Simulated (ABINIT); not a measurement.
**CaS (Oldhamite): G0W0 in ABINIT against the exchange cutoff**

How does the gap of CaS (Oldhamite) converge in the exchange cutoff?

Main program and level: ABINIT 10.8.3; LDA and many-body steps on it, plane waves.

The database entry behind the starting cell differs from later determinations by our own check (0.1 to 0.3 % short, probably kX units), so it need not match the best structure at ambient conditions.

### 1. Set-up

It takes space group Fm-3m (No. 225, cubic). Conventional cell: a = 5.686 Å, b = 5.686 Å, c = 5.686 Å, α = 90.00°, β = 90.00°, γ = 90.00°. Ca has 6 S at 2.84 Å nearest. S has 6 Ca at 2.84 Å nearest. Farther neighbours and most contacts between anions are not listed.

The cell and positions come from the Crystallography Open Database and are kept as given unless a step says otherwise.

### 2. Screening, 4×4×4 mesh, 34 bands, screening to 106.1 eV

This step: ABINIT 10.8.3; RPA screening on LDA, plane waves, norm-conserving pseudopotentials.

The RPA dielectric matrix is built and inverted for each q.

run.abi reads:

```
acell 3*1.0 Angstrom
rprim 
  -0.000000000000 2.843000000000 2.843000000000
  2.843000000000 -0.000000000000 2.843000000000
  2.843000000000 2.843000000000 -0.000000000000
ntypat 2
znucl 20 16
natom 2
typat 1 2
xred 
  0.000000000000 0.000000000000 0.000000000000
  0.500000000000 0.500000000000 0.500000000000
pp_dirpath "pseudos"
pseudos "Ca.upf, S.upf"
ecut 30
ngkpt 4 4 4
nshiftk 1
shiftk 0 0 0
kptopt 1
chksymbreak 0
istwfk *1
occopt 1
irdwfk 1
optdriver 3
nband 34
ecuteps 3.9
inclvkb 2
awtr 1
symchi 1
indata_prefix "in"
outdata_prefix "out"
tmpdata_prefix "tmp"
```

Started as:

```sh
> OMP_NUM_THREADS=1 mpirun -n 4 abinit run.abi > log
```

The log of the run:

```text
.Version 10.8.3 of ABINIT. v10.8.2 released Aug 2026.

 Symmetries : space group Fm -3 m (#225); Bravais cF (face-center cubic)
[... echo of the input left out ...]
== DATASET  1 ==================================================================
-   mpi_nproc: 4, omp_nthreads: 1 (-1 if OMP is not activated)

--- !DatasetInfo
iteration_state: {dtset: 1, }
dimensions: {natom: 2, nkpt: 8, mband: 34, nsppol: 1, nspinor: 1, nspden: 1, mpw: 2468, }
cutoff_energies: {ecut:  30.0, pawecutdg:  -1.0, }
electrons: {nelect:   1.60000000E+01, charge:   0.00000000E+00, occopt:   1.00000000E+00, tsmear:   1.00000000E-02, }

 SCREENING: Calculation of the susceptibility and dielectric matrices

 Based on a program developped by R.W. Godby, V. Olevano, G. Onida, and L. Reining.
 Incorporated in ABINIT by V. Olevano, G.-M. Rignanese, and M. Torrent.
.Using double precision arithmetic ; gwpc =  8

[... cell and pseudopotentials left out ...]
--------------------------------------------------------------------------------

 ==== K-mesh for the wavefunctions ====
 Number of points in the irreducible wedge :     8
[... list of points left out ...]
 Together with 48 symmetry operations and time-reversal symmetry
 yields    64 points in the full Brillouin Zone.

 ==== Q-mesh for the screening function ====
 Number of points in the irreducible wedge :     8
[... list of points left out ...]
 Together with 48 symmetry operations and time-reversal symmetry
 yields    64 points in the full Brillouin Zone.

 setmesh: FFT mesh size selected  =    25x   25x   25
          total number of points  =        15625

 vcoul_init : cutoff-mode = AUXILIARY_FUNCTION
 q-points for optical limit:   1
     1)      0.000010    0.000020    0.000030

- screening: taking advantage of time-reversal symmetry
- Maximum band index for partially occupied states nbvw = 8
- Remaining bands to be divided among processors   nbcw = 26
- Number of bands treated by each node ~6

 Number of electrons calculated from density =   16.0000; Expected =   16.0000
 average of density, n =  0.051590
 r_s =    1.6664
 omega_plasma =   21.9097 [eV]

 calculating chi0 at frequencies [eV] :
  1    0.000000E+00    0.000000E+00
  2    0.000000E+00    2.190973E+01

--------------------------------------------------------------------------------
  q-point number  1        q = ( 0.000000, 0.000000, 0.000000) [r.l.u.]
--------------------------------------------------------------------------------
[... chi0 elements left out ...]
 For q-point:  0.000010 0.000020 0.000030
  dielectric constant =   5.4258
  dielectric constant without local fields =   6.3371

  Average fulfillment of the sum rule on Im[epsilon] for q-point    1 :     46.55  [%]
[... wings left out ...]
  q-point number  2        q = ( 0.250000, 0.000000, 0.000000) [r.l.u.]
--------------------------------------------------------------------------------
[... chi0 elements left out ...]
  Average fulfillment of the sum rule on Im[epsilon] for q-point    2 :     67.14  [%]

 [... 6 further q-points ...]
```

The job ended after 12 s (4 MPI ranks of Arm Neoverse N1, shared host; peak memory 0.43 GiB; 42 s of CPU time).

This step gave:

| Item | Value |
| --- | --- |
| ε∞ with local fields, on this mesh, along the program's q direction | 5.426 |
| the same without local fields | 6.337 |
| plasma frequency | 21.91 eV |
| plane waves in the screening matrix | 113 |

Local fields lower ε∞ by 14 %. On a Γ-centred mesh this coarse the value itself is usually too large, while a short band sum pulls it down.

### 3. 3 Ha

This step: G0W0 on LDA, plane waves, norm-conserving pseudopotentials.

Edit run.abi of step 2 so:

```diff
@@ -23,8 +23,17 @@
 irdwfk 1
-optdriver 3
+optdriver 4
 nband 34
+gwcalctyp 0
+ecutsigx 3
+symsigma 1
+nkptgw 2
+kptgw 
+  0.0000000000 0.0000000000 0.0000000000
+  0.5000000000 0.5000000000 0.0000000000
+bdgw 
+  6 12
+  7 10
 ecuteps 3.9
-inclvkb 2
-awtr 1
-symchi 1
+irdscr 1
+ppmodel 1
 indata_prefix "in"
```

The log of the run:

```text
.Version 10.8.3 of ABINIT. v10.8.2 released Aug 2026.

 Symmetries : space group Fm -3 m (#225); Bravais cF (face-center cubic)
[... echo of the input left out ...]
== DATASET  1 ==================================================================
-   mpi_nproc: 4, omp_nthreads: 1 (-1 if OMP is not activated)

--- !DatasetInfo
iteration_state: {dtset: 1, }
dimensions: {natom: 2, nkpt: 8, mband: 34, nsppol: 1, nspinor: 1, nspden: 1, mpw: 2468, }
cutoff_energies: {ecut:  30.0, pawecutdg:  -1.0, }
electrons: {nelect:   1.60000000E+01, charge:   0.00000000E+00, occopt:   1.00000000E+00, tsmear:   1.00000000E-02, }

 SIGMA: Calculation of the GW corrections

 Based on a program developped by R.W. Godby, V. Olevano, G. Onida, and L. Reining.
 Incorporated in ABINIT by V. Olevano, G.-M. Rignanese, and M. Torrent.
.Using double precision arithmetic ; gwpc =  8

[... cell and pseudopotentials left out ...]
--------------------------------------------------------------------------------

 ==== K-mesh for the wavefunctions ====
 Number of points in the irreducible wedge :     8
[... list of points left out ...]
 Together with 48 symmetry operations and time-reversal symmetry
 yields    64 points in the full Brillouin Zone.

 ==== Q-mesh for screening function ====
 Number of points in the irreducible wedge :     8
[... list of points left out ...]
 Together with 48 symmetry operations and time-reversal symmetry
 yields    64 points in the full Brillouin Zone.

 vcoul_init : cutoff-mode = AUXILIARY_FUNCTION
 q-points for optical limit:   1
     1)      0.000010    0.000020    0.000030
 setmesh: FFT mesh size selected  =    25x   25x   25
          total number of points  =        15625

 Number of electrons calculated from density =   16.0000; Expected =   16.0000
 average of density, n =  0.051590
 r_s =    1.6664
 omega_plasma =   21.9097 [eV]

 === KS Band Gaps ===
  >>>> For spin  1
   Minimum direct gap =   2.9650 [eV], located at k-point      :   0.5000  0.5000  0.0000
   Fundamental gap    =   2.1409 [eV], Top of valence bands at :   0.0000  0.0000  0.0000
                                       Bottom of conduction at :   0.5000  0.5000  0.0000
 SIGMA fundamental parameters:
 PLASMON POLE MODEL  1
 number of plane-waves for SigmaX                   65
 number of plane-waves for SigmaC and W             65
 number of plane-waves for wavefunctions          2421
 number of bands                                    34
 number of independent spin polarizations            1
 number of spinorial components                      1
 number of k-points in IBZ                           8
 number of q-points in IBZ                           8
 number of symmetry operations                      48
 number of k-points in BZ                           64
 number of q-points in BZ                           64
 number of frequencies for dSigma/dE                 9
 frequency step for dSigma/dE [eV]                0.25
 number of omega for Sigma on real axis              0
 max omega for Sigma on real axis  [eV]           0.00
 zcut for avoiding poles [eV]                     0.10

 EPSILON^-1 parameters (SCR file):
 dimension of the eps^-1 matrix on file            113
 dimension of the eps^-1 matrix used                65
 number of plane-waves for wavefunctions          2421
 number of bands                                    34
 number of q-points in IBZ                           8
 number of frequencies                               2
 number of real frequencies                          1
 number of imag frequencies                          1

 matrix elements of self-energy operator (all in [eV])

 Perturbative Calculation

--- !SelfEnergy_ee
iteration_state: {dtset: 1, }
kpoint     : [   0.000,    0.000,    0.000, ]
spin       : 1
KS_gap     :    3.902
QP_gap     :    5.488
Delta_QP_KS:    1.585
data: !SigmaeeData |
     Band     E0 <VxcDFT>   SigX SigC(E0)      Z dSigC/dE  Sig(E)    E-E0       E
        6   4.004 -13.024 -15.604   2.414   0.790  -0.266 -13.155  -0.131   3.873
        7   4.004 -13.024 -15.604   2.414   0.790  -0.266 -13.155  -0.131   3.873
        8   4.004 -13.024 -15.604   2.414   0.790  -0.266 -13.155  -0.131   3.873
        9   7.906  -9.868  -4.544  -3.550   0.820  -0.220  -8.414   1.454   9.360
       10   7.968 -12.379  -4.738  -3.817   0.813  -0.230  -9.271   3.108  11.076
       11   7.968 -12.379  -4.738  -3.817   0.813  -0.230  -9.271   3.108  11.076
       12   7.968 -12.379  -4.738  -3.817   0.813  -0.230  -9.271   3.108  11.076

--- !SelfEnergy_ee
iteration_state: {dtset: 1, }
kpoint     : [   0.500,    0.500,    0.000, ]
spin       : 1
KS_gap     :    2.965
QP_gap     :    5.318
Delta_QP_KS:    2.353
data: !SigmaeeData |
     Band     E0 <VxcDFT>   SigX SigC(E0)      Z dSigC/dE  Sig(E)    E-E0       E
        7   3.180 -12.597 -15.466   2.598   0.787  -0.271 -12.810  -0.212   2.967
        8   3.180 -12.597 -15.466   2.598   0.787  -0.271 -12.810  -0.212   2.967
        9   6.144 -10.499  -4.564  -3.328   0.821  -0.218  -8.359   2.140   8.285
       10   9.468 -15.088  -5.889  -3.870   0.809  -0.237 -10.779   4.309  13.777

== END DATASET(S) ==============================================================
================================================================================

 -outvars: echo values of variables after computation  --------
           etotal      0.0000000000E+00
            nband          34
             nkpt           8
          spgroup         225
 [... the other variables as echoed above ...]

 Calculation completed.
```

It took 4.4 s on 4 MPI ranks; peak memory 0.28 GiB.

This step gave:

| Quantity | Value |
| --- | --- |
| G0W0 gap on the points computed | 4.412 eV |
| starting gap on the mesh | 2.141 eV |
| k of the valence top | 0, 0, 0 |
| k of the conduction bottom | 0.5, 0.5, 0 |
| Z at the valence top | 0.79 |
| Z at the conduction bottom | 0.821 |
| least direct G0W0 gap on the computed points | 5.318 eV |

### 4. 6 Ha

Edit run.abi of step 3 so:

```diff
@@ -26,3 +26,3 @@
 gwcalctyp 0
-ecutsigx 3
+ecutsigx 6
 symsigma 1
```

The log of the run:

```text
.Version 10.8.3 of ABINIT. v10.8.2 released Aug 2026.

 Symmetries : space group Fm -3 m (#225); Bravais cF (face-center cubic)
[... echo of the input left out ...]
== DATASET  1 ==================================================================
-   mpi_nproc: 4, omp_nthreads: 1 (-1 if OMP is not activated)

--- !DatasetInfo
iteration_state: {dtset: 1, }
dimensions: {natom: 2, nkpt: 8, mband: 34, nsppol: 1, nspinor: 1, nspden: 1, mpw: 2468, }
cutoff_energies: {ecut:  30.0, pawecutdg:  -1.0, }
electrons: {nelect:   1.60000000E+01, charge:   0.00000000E+00, occopt:   1.00000000E+00, tsmear:   1.00000000E-02, }

 SIGMA: Calculation of the GW corrections

 Based on a program developped by R.W. Godby, V. Olevano, G. Onida, and L. Reining.
 Incorporated in ABINIT by V. Olevano, G.-M. Rignanese, and M. Torrent.
.Using double precision arithmetic ; gwpc =  8

[... cell and pseudopotentials left out ...]
--------------------------------------------------------------------------------

 ==== K-mesh for the wavefunctions ====
 Number of points in the irreducible wedge :     8
[... list of points left out ...]
 Together with 48 symmetry operations and time-reversal symmetry
 yields    64 points in the full Brillouin Zone.

 ==== Q-mesh for screening function ====
 Number of points in the irreducible wedge :     8
[... list of points left out ...]
 Together with 48 symmetry operations and time-reversal symmetry
 yields    64 points in the full Brillouin Zone.

 vcoul_init : cutoff-mode = AUXILIARY_FUNCTION
 q-points for optical limit:   1
     1)      0.000010    0.000020    0.000030
 setmesh: FFT mesh size selected  =    27x   27x   27
          total number of points  =        19683

 Number of electrons calculated from density =   16.0000; Expected =   16.0000
[...]
number of omega for Sigma on real axis              0
 max omega for Sigma on real axis  [eV]           0.00
 zcut for avoiding poles [eV]                     0.10

 EPSILON^-1 parameters (SCR file):
 dimension of the eps^-1 matrix on file            113
 dimension of the eps^-1 matrix used               113
 number of plane-waves for wavefunctions          2421
 number of bands                                    34
 number of q-points in IBZ                           8
 number of frequencies                               2
 number of real frequencies                          1
 number of imag frequencies                          1

 matrix elements of self-energy operator (all in [eV])

 Perturbative Calculation

--- !SelfEnergy_ee
iteration_state: {dtset: 1, }
kpoint     : [   0.000,    0.000,    0.000, ]
spin       : 1
KS_gap     :    3.902
QP_gap     :    5.469
Delta_QP_KS:    1.567
data: !SigmaeeData |
     Band     E0 <VxcDFT>   SigX SigC(E0)      Z dSigC/dE  Sig(E)    E-E0       E
        6   4.004 -13.024 -16.053   2.395   0.787  -0.271 -13.523  -0.499   3.505
        7   4.004 -13.024 -16.053   2.395   0.787  -0.271 -13.523  -0.499   3.505
        8   4.004 -13.024 -16.053   2.395   0.787  -0.271 -13.523  -0.499   3.505
[...]
--- !SelfEnergy_ee
iteration_state: {dtset: 1, }
kpoint     : [   0.500,    0.500,    0.000, ]
spin       : 1
KS_gap     :    2.965
QP_gap     :    5.206
Delta_QP_KS:    2.241
data: !SigmaeeData |
     Band     E0 <VxcDFT>   SigX SigC(E0)      Z dSigC/dE  Sig(E)    E-E0       E
[...]
9   6.144 -10.499  -5.174  -3.297   0.820  -0.219  -8.836   1.663   7.808
       10   9.468 -15.088  -7.423  -3.810   0.806  -0.240 -11.979   3.109  12.577

== END DATASET(S) ==============================================================
================================================================================

 -outvars: echo values of variables after computation  --------
           etotal      0.0000000000E+00
            nband          34
             nkpt           8
          spgroup         225
 [... the other variables as echoed above ...]

 Calculation completed.
```

It took 5.3 s on 4 MPI ranks; peak memory 0.29 GiB; 19 s of CPU time.

This step gave:

```
G0W0 gap on the points computed              : 4.303 eV
starting gap on the mesh                     : 2.141 eV
k of the valence top                         : 0, 0, 0
k of the conduction bottom                   : 0.5, 0.5, 0
Z at the valence top                         : 0.787
Z at the conduction bottom                   : 0.82
least direct G0W0 gap on the computed points : 5.206 eV
```

(Continued in part 2 of 2.)

[Paths, hosts, dates, memory and timing lines, banners, echoed tables and standing remarks are left out of the program output.]

[Logs are printed without paths, hosts, clocks, repeated set-up lines and the standing remarks that a program may print on its own settings, such as how far it seeks lower states.]

[Runs of the session that timed out or met a known fault of the program may be left out.]

[Hosts, paths, dates, database ids (printed as entryN), source tags and the programs' standing remarks are cut or masked in the printed files.]

[G0W0 gaps are taken among the corrected bands and points alone; a level outside them can change the order at an edge.]

[Where the unnamed code stands beside ABINIT at settings called matched, ABINIT's density can come from a denser mesh and the files from another edition; pairs whose starting gaps differed by over 0.03 eV were left out, so agreement reads better than it is.]
